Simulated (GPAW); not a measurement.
# GaAs: what the settings do to the optical spectrum

Aim: to see which settings the spectrum of GaAs depends on, and what each costs.

Program: GPAW 26.7.0. Level of theory: DFT, LDA, plane-wave PAW (GPAW data sets), scalar-relativistic, RPA, optical limit. Results are calculated unless marked as measured.

This is a report of a sequence of runs, with most program output left out.

**1. The structure**

Symmetry: F-43m, No. 216, cubic system. Conventional cell: a = 5.654 Å, b = 5.654 Å, c = 5.654 Å, α = 90.00°, β = 90.00°, γ = 90.00°. Nearest to As lie 4 Ga at 2.45 Å. Nearest to Ga lie 4 As at 2.45 Å. Farther neighbours are not listed.

Structure file:

```xyz
2
Lattice="0.0000 2.8268 2.8268 2.8268 0.0000 2.8268 2.8268 2.8268 0.0000" Properties=species:S:1:pos:R:3 pbc="T T T"
As    4.2403    4.2403    4.2403
Ga    0.0000    0.0000    0.0000
```

**2. Bands for the response**

At the fixed density, many empty bands are solved on the mesh of the response, since the spectrum sums over them.

This step: DFT, LDA, plane-wave PAW (GPAW data sets), scalar-relativistic, bands at fixed density (GPAW 26.7.0).

Input file nscf.py:

```python
from ase.dft.bandgap import bandgap
from gpaw import GPAW, FermiDirac

calc = GPAW('gs.gpw').fixed_density(kpts={'size': (11, 11, 11), 'gamma': True}, nbands=45, convergence={'bands': 39},
                                    occupations=FermiDirac(0.001), txt='nscf.txt')
print('gap (eV)', bandgap(calc, output=None)[0])
print('direct gap (eV)', bandgap(calc, direct=True, output=None)[0])
print('top band over the Fermi level (eV)', min(calc.get_eigenvalues(kpt=k)[38] for k in range(len(calc.get_ibz_k_points()))) - calc.get_fermi_level())
calc.write('full.gpw', mode='all')
```

Run with:

```sh
$ OMP_NUM_THREADS=1 python nscf.py
```

Elapsed: 81 s, on 1 thread of Arm Neoverse V1, shared host; peak memory 0.19 GiB.

Numbers from this step:

* gap on the k-mesh: 0.3613 eV
* direct gap on the mesh: 0.3613 eV

**3. Dielectric function, RPA**

Transitions between filled and empty bands, summed over the zone, give the optical response, so mesh, band count and broadening shape it.

The induced potential is part of this response.

This step: DFT, LDA, plane-wave PAW (GPAW data sets), scalar-relativistic, RPA, optical limit (GPAW 26.7.0).

Input file df.py:

```python
from gpaw.response.df import DielectricFunction

df = DielectricFunction('full.gpw', frequencies={'type': 'nonlinear', 'domega0': 0.03, 'omega2': 8},
                        ecut=50,
                        eta=0.15,
                        nbands=39,
                        txt='df.txt')
for direction in ['x']:
    df.get_dielectric_function(xc='RPA', direction=direction, filename=f'df_{direction}.csv')
```

Run with:

```sh
$ OMP_NUM_THREADS=1 python df.py
```

Run time: 6.6 s. Hardware: 1 thread; peak memory 0.21 GiB.

This step gave:

* electronic dielectric constant ε∞, mean over x, y and z (by symmetry where fewer were run): 27.97

The Im ε, E ∥ x has structure finer than the step of the table below, so its rows give means over 0.25 eV, whole bins alone (the curve runs from 0 to 14.0 eV). Peaks (eV: height): 0.367: 19.4, 2.022: 18.2, 4.068: 25.1, 4.934: 17.3.

Sum at mesh points, not converged in k; values under the direct gap are tails of Lorentzian lines. Im ε, E ∥ x against photon energy; means over each step:

| photon energy (eV) | Im ε, E ∥ x |
| --- | --- |
| 0.25 | 12.2 |
| 0.50 | 11.4 |
| 0.75 | 3.06 |
| 1.00 | 1.95 |
| 1.25 | 3.38 |
| 1.50 | 6.16 |
| 1.75 | 6.70 |
| 2.00 | 15.7 |
| 2.25 | 10.3 |
| 2.50 | 10.1 |
| 2.75 | 10.9 |
| 3.00 | 11.5 |
| 3.25 | 10.0 |
| 3.50 | 10.9 |
| 3.75 | 16.0 |
| 4.00 | 23.2 |
| 4.25 | 17.4 |
| 4.50 | 10.2 |
| 4.75 | 14.0 |
| 5.00 | 15.7 |
| 5.25 | 9.32 |
| 5.50 | 7.74 |
| 5.75 | 7.71 |
| 6.00 | 5.42 |
| 6.25 | 5.08 |
| 6.50 | 4.99 |
| 6.75 | 5.02 |
| 7.00 | 4.81 |
| 7.25 | 3.31 |
| 7.50 | 2.72 |
| 7.75 | 2.41 |
| 8.00 | 2.44 |
| 8.25 | 2.08 |
| 8.50 | 1.80 |
| 8.75 | 2.07 |
| 9.00 | 1.87 |
| 9.25 | 1.88 |
| 9.50 | 1.85 |
| 9.75 | 1.43 |
| 10.00 | 1.26 |
| 10.25 | 1.18 |
| 10.50 | 1.05 |
| 10.75 | 1.18 |
| 11.00 | 1.08 |
| 11.25 | 0.907 |
| 11.50 | 0.841 |
| 11.75 | 0.742 |
| 12.00 | 0.648 |
| 12.25 | 0.627 |
| 12.50 | 0.608 |
| 12.75 | 0.504 |
| 13.00 | 0.498 |
| 13.25 | 0.486 |
| 13.50 | 0.437 |
| 13.75 | 0.432 |

**4. Scissors of 0.4 eV**

The gap is opened by hand; the transitions move up and the static response falls.

Changes to df.py since step 3:

```diff
@@ -6,2 +6,3 @@
                         nbands=39,
+                        eshift=0.4,
                         txt='df.txt')
```

Run with:

```sh
$ OMP_NUM_THREADS=1 python df.py
```

It took 6.6 s on 1 thread; peak memory 0.21 GiB.

Read-outs, printed or worked out from the files:

| Property | Result |
| --- | --- |
| electronic dielectric constant ε∞, mean over x, y and z (by symmetry where fewer were run) | 19.86 |

The Im ε has structure finer than the step of the table below, so its rows give means over 0.5 eV, whole bins alone (the curve runs from 0 to 14.0 eV). Peaks (eV: height): base run 0.37: 19.4, 2.02: 18.2, 4.07: 25.1, 4.93: 17.3; scissors of 0.4 eV 0.75: 19.8, 2.43: 18.4, 4.47: 25.2, 5.32: 17.3.

The runs together. Table of Im ε by photon energy; means over each step:

| photon energy (eV) | base run | scissors of 0.4 eV |
| --- | --- | --- |
| 0.5 | 10.8 | 7.24 |
| 1.0 | 2.20 | 8.53 |
| 1.5 | 5.49 | 2.69 |
| 2.0 | 12.8 | 6.30 |
| 2.5 | 9.98 | 13.1 |
| 3.0 | 11.1 | 10.4 |
| 3.5 | 11.4 | 10.9 |
| 4.0 | 21.2 | 13.0 |
| 4.5 | 11.6 | 20.7 |
| 5.0 | 14.4 | 11.9 |
| 5.5 | 7.98 | 13.0 |
| 6.0 | 5.77 | 7.82 |
| 6.5 | 5.01 | 5.35 |
| 7.0 | 4.57 | 5.03 |
| 7.5 | 2.73 | 4.19 |
| 8.0 | 2.38 | 2.62 |
| 8.5 | 1.90 | 2.30 |
| 9.0 | 1.93 | 1.94 |
| 9.5 | 1.79 | 1.90 |
| 10.0 | 1.27 | 1.69 |
| 10.5 | 1.10 | 1.24 |
| 11.0 | 1.07 | 1.12 |
| 11.5 | 0.827 | 1.02 |
| 12.0 | 0.657 | 0.807 |
| 12.5 | 0.593 | 0.646 |
| 13.0 | 0.497 | 0.569 |
| 13.5 | 0.444 | 0.499 |

ε∞ goes from 28.0 to 19.9, at about the same cost with the bands' step included (this step alone took 6.6 s, against 6.6 s).

**5. Scissors of 0.8 eV**

Changes to df.py since step 4:

```diff
@@ -6,3 +6,3 @@
                         nbands=39,
-                        eshift=0.4,
+                        eshift=0.8,
                         txt='df.txt')
```

Run with:

```sh
$ OMP_NUM_THREADS=1 python df.py
```

It took 6.6 s on 1 thread; peak memory 0.21 GiB.

Read-outs, printed or worked out from the files:

- electronic dielectric constant ε∞, mean over x, y and z (by symmetry where fewer were run): 16.23

The Im ε has structure finer than the step of the table below, so its rows give means over 0.25 eV, whole bins alone (the curve runs from 0 to 14.0 eV). Peaks (eV: height): base run 0.367: 19.4, 2.022: 18.2, 4.068: 25.1, 4.934: 17.3; scissors of 0.8 eV 1.178: 20.0, 2.819: 18.3, 4.887: 25.3, 5.715: 17.3.

The runs together. Table of Im ε by photon energy; means over each step:

| photon energy (eV) | base run | scissors of 0.8 eV |
| --- | --- | --- |
| 0.25 | 12.2 | 0.371 |
| 0.50 | 11.4 | 0.976 |
| 0.75 | 3.06 | 2.63 |
| 1.00 | 1.95 | 10.6 |
| 1.25 | 3.38 | 14.7 |
| 1.50 | 6.16 | 4.25 |
| 1.75 | 6.70 | 2.27 |
| 2.00 | 15.7 | 3.03 |
| 2.25 | 10.3 | 6.22 |
| 2.50 | 10.1 | 6.08 |
| 2.75 | 10.9 | 14.5 |
| 3.00 | 11.5 | 11.8 |
| 3.25 | 10.0 | 9.86 |
| 3.50 | 10.9 | 10.9 |
| 3.75 | 16.0 | 11.5 |
| 4.00 | 23.2 | 10.5 |
| 4.25 | 17.4 | 10.3 |
| 4.50 | 10.2 | 14.8 |
| 4.75 | 14.0 | 22.1 |
| 5.00 | 15.7 | 20.0 |
| 5.25 | 9.32 | 10.5 |
| 5.50 | 7.74 | 12.9 |
| 5.75 | 7.71 | 16.5 |
| 6.00 | 5.42 | 10.5 |
| 6.25 | 5.08 | 7.76 |
| 6.50 | 4.99 | 8.03 |
| 6.75 | 5.02 | 5.85 |
| 7.00 | 4.81 | 5.09 |
| 7.25 | 3.31 | 5.10 |
| 7.50 | 2.72 | 5.01 |
| 7.75 | 2.41 | 5.07 |
| 8.00 | 2.44 | 3.59 |
| 8.25 | 2.08 | 2.87 |
| 8.50 | 1.80 | 2.45 |
| 8.75 | 2.07 | 2.49 |
| 9.00 | 1.87 | 2.21 |
| 9.25 | 1.88 | 1.83 |
| 9.50 | 1.85 | 2.06 |
| 9.75 | 1.43 | 1.95 |
| 10.00 | 1.26 | 1.89 |
| 10.25 | 1.18 | 1.92 |
| 10.50 | 1.05 | 1.54 |
| 10.75 | 1.18 | 1.29 |
| 11.00 | 1.08 | 1.24 |
| 11.25 | 0.907 | 1.06 |
| 11.50 | 0.841 | 1.19 |
| 11.75 | 0.742 | 1.12 |
| 12.00 | 0.648 | 0.963 |
| 12.25 | 0.627 | 0.859 |
| 12.50 | 0.608 | 0.782 |
| 12.75 | 0.504 | 0.675 |
| 13.00 | 0.498 | 0.636 |
| 13.25 | 0.486 | 0.634 |
| 13.50 | 0.437 | 0.531 |
| 13.75 | 0.432 | 0.502 |

ε∞ goes from 28.0 to 16.2, at about the same cost with the bands' step included (this step alone took 6.6 s, against 6.6 s).

**6. Scissors of 1.2 eV**

Changes to df.py since step 5:

```diff
@@ -6,3 +6,3 @@
                         nbands=39,
-                        eshift=0.8,
+                        eshift=1.2,
                         txt='df.txt')
```

Run with:

```sh
$ OMP_NUM_THREADS=1 python df.py
```

The job ended after 6.6 s (1 thread; peak memory 0.21 GiB).

This step gave:

```
electronic dielectric constant ε∞, mean over x, y and z (by symmetry where fewer were run) : 14.05
main peak of Im epsilon, first axis                                                        : 5.276 eV
```

The Im ε has structure finer than the step of the table below, so its rows give means over 0.5 eV, whole bins alone (the curve runs from 0 to 14.0 eV). Peaks (eV: height): base run 0.37: 19.4, 2.02: 18.2, 4.07: 25.1, 4.93: 17.3; scissors of 1.2 eV 1.56: 20.3, 3.22: 18.3, 5.27: 25.2, 6.12: 17.4.

The runs together. Table of Im ε by photon energy; means over each step:

| photon energy (eV) | base run | scissors of 1.2 eV |
| --- | --- | --- |
| 0.5 | 10.8 | 0.390 |
| 1.0 | 2.20 | 1.74 |
| 1.5 | 5.49 | 12.5 |
| 2.0 | 12.8 | 3.59 |
| 2.5 | 9.98 | 4.48 |
| 3.0 | 11.1 | 9.75 |
| 3.5 | 11.4 | 11.2 |
| 4.0 | 21.2 | 11.2 |
| 4.5 | 11.6 | 10.4 |
| 5.0 | 14.4 | 17.8 |
| 5.5 | 7.98 | 16.1 |
| 6.0 | 5.77 | 14.5 |
| 6.5 | 5.01 | 9.50 |
| 7.0 | 4.57 | 7.11 |
| 7.5 | 2.73 | 5.12 |
| 8.0 | 2.38 | 5.08 |
| 8.5 | 1.90 | 3.35 |
| 9.0 | 1.93 | 2.49 |
| 9.5 | 1.79 | 2.06 |
| 10.0 | 1.27 | 2.02 |
| 10.5 | 1.10 | 1.92 |
| 11.0 | 1.07 | 1.45 |
| 11.5 | 0.827 | 1.17 |
| 12.0 | 0.657 | 1.16 |
| 12.5 | 0.593 | 0.931 |
| 13.0 | 0.497 | 0.745 |
| 13.5 | 0.444 | 0.643 |

ε∞ goes from 28.0 to 14.1, at about the same cost with the bands' step included (this step alone took 6.6 s, against 6.6 s).

**7. Scissors of 1.6 eV**

Changes to df.py since step 6:

```diff
@@ -6,3 +6,3 @@
                         nbands=39,
-                        eshift=1.2,
+                        eshift=1.6,
                         txt='df.txt')
```

Run with:

```sh
$ OMP_NUM_THREADS=1 python df.py
```

Elapsed: 6.5 s, on 1 thread; peak memory 0.21 GiB.

This step gave:

* electronic dielectric constant ε∞, mean over x, y and z (by symmetry where fewer were run): 12.56
* main peak of Im epsilon, first axis: 5.676 eV

The Im ε has structure finer than the step of the table below, so its rows give means over 0.5 eV, whole bins alone (the curve runs from 0 to 14.0 eV). Peaks (eV: height): base run 0.37: 19.4, 2.02: 18.2, 4.07: 25.1, 4.93: 17.3; scissors of 1.6 eV 1.95: 20.1, 3.64: 18.5, 5.66: 25.3, 6.55: 17.4.

The runs together. The Im ε by photon energy; means over each step:

| photon energy (eV) | base run | scissors of 1.6 eV |
| --- | --- | --- |
| 0.5 | 10.8 | 0.200 |
| 1.0 | 2.20 | 0.591 |
| 1.5 | 5.49 | 2.72 |
| 2.0 | 12.8 | 12.8 |
| 2.5 | 9.98 | 2.79 |
| 3.0 | 11.1 | 5.16 |
| 3.5 | 11.4 | 11.8 |
| 4.0 | 21.2 | 10.2 |
| 4.5 | 11.6 | 11.4 |
| 5.0 | 14.4 | 10.7 |
| 5.5 | 7.98 | 20.2 |
| 6.0 | 5.77 | 13.3 |
| 6.5 | 5.01 | 15.0 |
| 7.0 | 4.57 | 8.50 |
| 7.5 | 2.73 | 6.51 |
| 8.0 | 2.38 | 5.12 |
| 8.5 | 1.90 | 4.96 |
| 9.0 | 1.93 | 3.02 |
| 9.5 | 1.79 | 2.48 |
| 10.0 | 1.27 | 1.97 |
| 10.5 | 1.10 | 2.02 |
| 11.0 | 1.07 | 1.91 |
| 11.5 | 0.827 | 1.37 |
| 12.0 | 0.657 | 1.14 |
| 12.5 | 0.593 | 1.16 |
| 13.0 | 0.497 | 0.892 |
| 13.5 | 0.444 | 0.711 |

ε∞ goes from 28.0 to 12.6, at about the same cost with the bands' step included (this step alone took 6.5 s, against 6.6 s).

**8. Scissors of 2 eV**

Changes to df.py since step 7:

```diff
@@ -6,3 +6,3 @@
                         nbands=39,
-                        eshift=1.6,
+                        eshift=2.0,
                         txt='df.txt')
```

Run with:

```sh
$ OMP_NUM_THREADS=1 python df.py
```

It took 6.5 s on 1 thread; peak memory 0.21 GiB.

Read-outs, printed or worked out from the files:

| Item | Value |
| --- | --- |
| electronic dielectric constant ε∞, mean over x, y and z (by symmetry where fewer were run) | 11.43 |
| main peak of Im epsilon, first axis | 6.075 eV |

The Im ε has structure finer than the step of the table below, so its rows give means over 0.25 eV, whole bins alone (the curve runs from 0 to 14.0 eV). Peaks (eV: height): base run 0.367: 19.4, 2.022: 18.2, 4.068: 25.1, 4.934: 17.3; scissors of 2 eV 2.356: 20.3, 4.024: 18.4, 6.073: 25.3, 6.930: 17.5.

The runs together. Table of Im ε by photon energy; means over each step:

| photon energy (eV) | base run | scissors of 2 eV |
| --- | --- | --- |
| 0.25 | 12.2 | 0.0568 |
| 0.50 | 11.4 | 0.119 |
| 0.75 | 3.06 | 0.195 |
| 1.00 | 1.95 | 0.299 |
| 1.25 | 3.38 | 0.457 |
| 1.50 | 6.16 | 0.740 |
| 1.75 | 6.70 | 1.38 |
| 2.00 | 15.7 | 3.53 |
| 2.25 | 10.3 | 13.5 |
| 2.50 | 10.1 | 12.2 |
| 2.75 | 10.9 | 3.56 |
| 3.00 | 11.5 | 2.31 |
| 3.25 | 10.0 | 3.68 |
| 3.50 | 10.9 | 6.37 |
| 3.75 | 16.0 | 6.99 |
| 4.00 | 23.2 | 15.8 |
| 4.25 | 17.4 | 10.5 |
| 4.50 | 10.2 | 10.3 |
| 4.75 | 14.0 | 11.0 |
| 5.00 | 15.7 | 11.6 |
| 5.25 | 9.32 | 10.2 |
| 5.50 | 7.74 | 11.1 |
| 5.75 | 7.71 | 16.1 |
| 6.00 | 5.42 | 23.4 |
| 6.25 | 5.08 | 17.5 |
| 6.50 | 4.99 | 10.4 |
| 6.75 | 5.02 | 14.2 |
| 7.00 | 4.81 | 15.9 |
| 7.25 | 3.31 | 9.55 |
| 7.50 | 2.72 | 7.88 |
| 7.75 | 2.41 | 7.83 |
| 8.00 | 2.44 | 5.56 |
| 8.25 | 2.08 | 5.18 |
| 8.50 | 1.80 | 5.10 |
| 8.75 | 2.07 | 5.14 |
| 9.00 | 1.87 | 4.91 |
| 9.25 | 1.88 | 3.42 |
| 9.50 | 1.85 | 2.80 |
| 9.75 | 1.43 | 2.48 |
| 10.00 | 1.26 | 2.51 |
| 10.25 | 1.18 | 2.15 |
| 10.50 | 1.05 | 1.86 |
| 10.75 | 1.18 | 2.13 |
| 11.00 | 1.08 | 1.94 |
| 11.25 | 0.907 | 1.95 |
| 11.50 | 0.841 | 1.92 |
| 11.75 | 0.742 | 1.48 |
| 12.00 | 0.648 | 1.31 |
| 12.25 | 0.627 | 1.22 |
| 12.50 | 0.608 | 1.10 |
| 12.75 | 0.504 | 1.21 |
| 13.00 | 0.498 | 1.13 |
| 13.25 | 0.486 | 0.947 |
| 13.50 | 0.437 | 0.873 |
| 13.75 | 0.432 | 0.774 |

ε∞ goes from 28.0 to 11.4, at about the same cost with the bands' step included (this step alone took 6.5 s, against 6.6 s).

**9. The ladder**

Times include the step that made the bands; memory is that of the last step alone.

Times are for 1 thread of Arm Neoverse V1, shared host. The runs compared:

| no. | run | electronic dielectric constant ε∞, mean over x, y and z (by symmetry where fewer were run) | time | memory (GiB) |
| --- | --- | --- | --- | --- |
| 1 | dielectric function, RPA | 27.97 | 88 s | 0.21 |
| 2 | scissors of 0.4 eV | 19.86 | 88 s | 0.21 |
| 3 | scissors of 0.8 eV | 16.23 | 88 s | 0.21 |
| 4 | scissors of 1.2 eV | 14.05 | 88 s | 0.21 |
| 5 | scissors of 1.6 eV | 12.56 | 88 s | 0.21 |
| 6 | scissors of 2 eV | 11.43 | 88 s | 0.21 |

**10. Summary of results**

```
electronic dielectric constant ε∞, mean over x, y and z (by symmetry where fewer were run) (RPA) : 28.0
```

What this shows: ε∞ moves most in “scissors of 2 eV” (-59 %), “scissors of 1.6 eV” (-55 %) and “scissors of 1.2 eV” (-50 %). On the mesh the gap is 0.36 eV and the least direct gap 0.36 eV. Across the runs of step 9 the electronic dielectric constant ε∞, mean over x, y and z (by symmetry where fewer were run) runs from 11.4 (scissors of 2 eV) to 28.0 (dielectric function, RPA). Excitons and phonon-assisted transitions are missing; LDA gaps are as a rule too small, which pulls the onset down and ε∞ up. In the base run the sum runs over mesh points 0.17 Å⁻¹ apart with no interpolation, so peaks are partly noise of the mesh; over so small a direct gap single mesh points weigh heavily, so ε∞, n and their changes from run to run can be far off.

[Machine, clock and banner lines and Python warnings are left out of the logs.]

[Logs are printed without paths, hosts, clocks, repeated set-up lines and the standing remarks that a program may print on its own settings, such as how far it seeks lower states.]

[Hosts, paths, dates, database ids (printed as entryN), source tags and the programs' standing remarks are cut or masked in the printed files.]
